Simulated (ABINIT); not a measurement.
# TlBiSe2 (R-3m): G0W0 with ABINIT, start to end, part 3 of 3

Wanted: ground state, empty states, screening and self-energy for TlBiSe2 (R-3m).

ABINIT 10.8.3; PBEsol and many-body steps on it, plane waves. Known limits of the many-body steps: not at the basis limit; model gap, bands may invert with spin-orbit coupling; mesh may overstate the screening; no spin-orbit coupling.

So far. Step 4 (Empty states on the mesh, 4×4×4 mesh, 102 bands): On this mesh the gap is 0.141 eV. Step 5 (Screening, 4×4×4 mesh, 94 bands, screening to 81.6 eV): Local fields lower ε∞ by 10 %.

## 6. Self-energy, 4×4×4 mesh, 94 bands, screening to 81.6 eV

The self-energy is evaluated for the states that the input lists, and the levels follow from it, in one-shot runs by the linearised quasiparticle equation.

This step: G0W0 on PBEsol, plane waves, norm-conserving pseudopotentials.

Input file run.abi:

```
acell 3*1.0 Angstrom
rprim 
  2.141164201300 1.236201728000 7.584980690000
  -2.141164201300 1.236201728000 7.584980690000
  0.000000000000 -2.472403456000 7.584980690000
ntypat 3
znucl 81 83 34
natom 4
typat 1 2 3 3
xred 
  0.500000000000 0.500000000000 0.500000000000
  0.000000000000 0.000000000000 0.000000000000
  0.738803630000 0.738803630000 0.738803630000
  0.261196370000 0.261196370000 0.261196370000
pp_dirpath "pseudos"
pseudos "Tl.upf, Bi.upf, Se.upf"
ecut 48
ngkpt 4 4 4
nshiftk 1
shiftk 0 0 0
kptopt 1
chksymbreak 0
istwfk *1
occopt 1
irdwfk 1
optdriver 4
nband 94
gwcalctyp 0
ecutsigx 48
symsigma 1
nkptgw 1
kptgw 
  0.0000000000 0.0000000000 0.0000000000
bdgw 
  44 49
ecuteps 3
irdscr 1
ppmodel 1
indata_prefix "in"
outdata_prefix "out"
tmpdata_prefix "tmp"
```

Run with:

```bash
> OMP_NUM_THREADS=1 mpirun -n 4 abinit run.abi > log
```

Numbers of over 12 decimals in the logs are rounded to 6 here.

Log:

```text
.Version 10.8.3 of ABINIT. v10.8.2 released Aug 2026.

 Symmetries : space group R-3 m (#166); Bravais hR (rhombohedral)
[... echo of the input left out ...]
== DATASET  1 ==================================================================
-   mpi_nproc: 4, omp_nthreads: 1 (-1 if OMP is not activated)

--- !DatasetInfo
iteration_state: {dtset: 1, }
dimensions: {natom: 4, nkpt: 13, mband: 94, nsppol: 1, nspinor: 1, nspden: 1, mpw: 12963, }
cutoff_energies: {ecut:  48.0, pawecutdg:  -1.0, }
electrons: {nelect:   9.20000000E+01, charge:   0.00000000E+00, occopt:   1.00000000E+00, tsmear:   1.00000000E-02, }

 SIGMA: Calculation of the GW corrections

 Based on a program developped by R.W. Godby, V. Olevano, G. Onida, and L. Reining.
 Incorporated in ABINIT by V. Olevano, G.-M. Rignanese, and M. Torrent.
.Using double precision arithmetic ; gwpc =  8

[... cell and pseudopotentials left out ...]
--------------------------------------------------------------------------------

 ==== K-mesh for the wavefunctions ====
 Number of points in the irreducible wedge :    13
[... list of points left out ...]
 Together with 12 symmetry operations and time-reversal symmetry
 yields    64 points in the full Brillouin Zone.

 ==== Q-mesh for screening function ====
 Number of points in the irreducible wedge :    13
[... list of points left out ...]
 Together with 12 symmetry operations and time-reversal symmetry
 yields    64 points in the full Brillouin Zone.

 vcoul_init : cutoff-mode = AUXILIARY_FUNCTION
 q-points for optical limit:   1
     1)      0.000010    0.000020    0.000030
 setmesh: FFT mesh size selected  =    96x   96x   96
          total number of points  =       884736

 Number of electrons calculated from density =   92.0000; Expected =   92.0000
 average of density, n =  0.113174
 r_s =    1.2825
 omega_plasma =   32.4510 [eV]

 === KS Band Gaps ===
  >>>> For spin  1
   Minimum direct gap =   0.1416 [eV], located at k-point      :   0.0000  0.0000  0.0000
   Fundamental gap    =   0.1416 [eV], Top of valence bands at :   0.0000  0.0000  0.0000
                                       Bottom of conduction at :   0.0000  0.0000  0.0000
 SIGMA fundamental parameters:
 PLASMON POLE MODEL  1
 number of plane-waves for SigmaX                12963
 number of plane-waves for SigmaC and W            209
 number of plane-waves for wavefunctions         12963
 number of bands                                    94
 number of independent spin polarizations            1
 number of spinorial components                      1
 number of k-points in IBZ                          13
 number of q-points in IBZ                          13
 number of symmetry operations                      12
 number of k-points in BZ                           64
 number of q-points in BZ                           64
 number of frequencies for dSigma/dE                 9
 frequency step for dSigma/dE [eV]                0.25
 number of omega for Sigma on real axis              0
 max omega for Sigma on real axis  [eV]           0.00
 zcut for avoiding poles [eV]                     0.10

 EPSILON^-1 parameters (SCR file):
 dimension of the eps^-1 matrix on file            209
 dimension of the eps^-1 matrix used               209
 number of plane-waves for wavefunctions         12963
 number of bands                                    94
 number of q-points in IBZ                          13
 number of frequencies                               2
 number of real frequencies                          1
 number of imag frequencies                          1

 matrix elements of self-energy operator (all in [eV])

 Perturbative Calculation

--- !SelfEnergy_ee
iteration_state: {dtset: 1, }
kpoint     : [   0.000,    0.000,    0.000, ]
spin       : 1
KS_gap     :    0.142
QP_gap     :    0.087
Delta_QP_KS:   -0.054
data: !SigmaeeData |
     Band     E0 <VxcDFT>   SigX SigC(E0)      Z dSigC/dE  Sig(E)    E-E0       E
       44   5.000 -13.936 -16.199   2.621   0.780  -0.283 -13.657   0.279   5.279
       45   5.000 -13.936 -16.199   2.621   0.780  -0.283 -13.657   0.279   5.279
       46   6.275 -14.356 -15.022   1.344   0.793  -0.261 -13.818   0.537   6.813
       47   6.417 -11.282  -8.402  -2.280   0.805  -0.242 -10.799   0.483   6.900
       48   7.923 -12.157  -8.609  -2.642   0.799  -0.251 -11.433   0.724   8.647
       49   7.923 -12.157  -8.609  -2.642   0.799  -0.251 -11.433   0.724   8.647

== END DATASET(S) ==============================================================
================================================================================

 -outvars: echo values of variables after computation  --------
           etotal      0.0000000000E+00
            nband          94
             nkpt          13
          spgroup         166
 [... the other variables as echoed above ...]

 Calculation completed.
```

Wall time 31 s (4 MPI ranks of Arm Neoverse V1, shared host); peak memory 11 GiB.

Numbers from this step:

* G0W0 gap on the points computed: 0.08700 eV
* starting gap on the mesh: 0.1415 eV
* k of the valence top: 0, 0, 0
* k of the conduction bottom: 0, 0, 0
* Z at the valence top: 0.793
* Z at the conduction bottom: 0.805
* least direct G0W0 gap on the computed points: 0.08700 eV

The gap on the mesh goes from 0.14 eV to 0.09 eV, a correction of −0.05 eV.

Limits: finite bands, cutoff and mesh; model gap, bands may invert with spin-orbit coupling; no spin-orbit coupling. v1 is the top filled band, c1 the lowest empty one. Levels before and after the correction, in eV, zero at the valence-band top of each column:

```
           conduction bottom  valence top
Kohn-Sham               0.14         0.00
     G0W0               0.09         0.00
```

```
             level  energy (eV)
Kohn-Sham  Γ v3-v2       -1.275
Kohn-Sham     Γ v1        0.000
Kohn-Sham     Γ c1        0.141
Kohn-Sham  Γ c2-c3        1.647
     G0W0  Γ v3-v2       -1.534
     G0W0     Γ v1        0.000
     G0W0     Γ c1        0.087
     G0W0  Γ c2-c3        1.834
```

## 7. Where the time went

Times are wall times on 4 MPI ranks of Arm Neoverse V1, shared host, good to a factor of about two.

```
                          step     time  share  memory (GiB)
                  ground state  4.9 min   17 %           1.6
bands along the symmetry lines  3.8 min   13 %          0.98
      empty states on the mesh  4.5 min   15 %          0.95
                     screening   15 min   53 %            11
                   self-energy     31 s    2 %            11
```

## 8. Outcome

```
PBEsol gap           : 0.14 eV, direct
G0W0 gap on the mesh : 0.09 eV
GW settings          : 4×4×4 mesh, 94 bands, screening to 81.6 eV, Godby-Needs plasmon pole
known limits         : not at the basis limit; model gap, bands may invert with spin-orbit coupling; mesh may overstate the screening; no spin-orbit coupling
```

In words: G0W0 moves the gap on the mesh from 0.14 eV to 0.09 eV (−0.05 eV), with Z of 0.79 and 0.81 at the edges. Local fields lower the RPA ε∞ on this mesh from 96.08 to 86.47. Only 1 of the mesh's irreducible points was corrected, so a valley elsewhere could overtake. The dearest step here is «screening». Bands and cutoff are finite, so the gap is not at the basis limit. The miss can reach some tenths of an eV and take either sign; the mesh is an error of its own. In the G0W0 run levels were corrected at 1 k point alone, so a gap called «on the mesh» is the least over those, and an edge elsewhere would be missed. Where an edge is built on 6p states of lead, bismuth or thallium, scalar-relativistic gaps usually stand too wide, by a few tenths to over one eV. With atoms this heavy and so narrow a gap, spin-orbit coupling can invert the bands. These scalar-relativistic gaps are then model values, not to be set against experiment, and a spin-orbit change taken from DFT can't simply be added. The RPA ε∞ on this mesh reaches over 25; with a narrow direct gap a coarse mesh can overstate it, and the correction is then too small.

[Paths, hosts, dates, memory and timing lines, banners, echoed tables and standing remarks are left out of the program output.]

[Logs are printed without paths, hosts, clocks, repeated set-up lines and the standing remarks that a program may print on its own settings, such as how far it seeks lower states.]

[Runs of the session that timed out or met a known fault of the program may be left out.]

[Hosts, paths, dates, database ids (printed as entryN), source tags and the programs' standing remarks are cut or masked in the printed files.]

[G0W0 gaps are taken among the corrected bands and points alone; a level outside them can change the order at an edge.]

[Where the unnamed code stands beside ABINIT at settings called matched, ABINIT's density can come from a denser mesh and the files from another edition; pairs whose starting gaps differed by over 0.03 eV were left out, so agreement reads better than it is.]
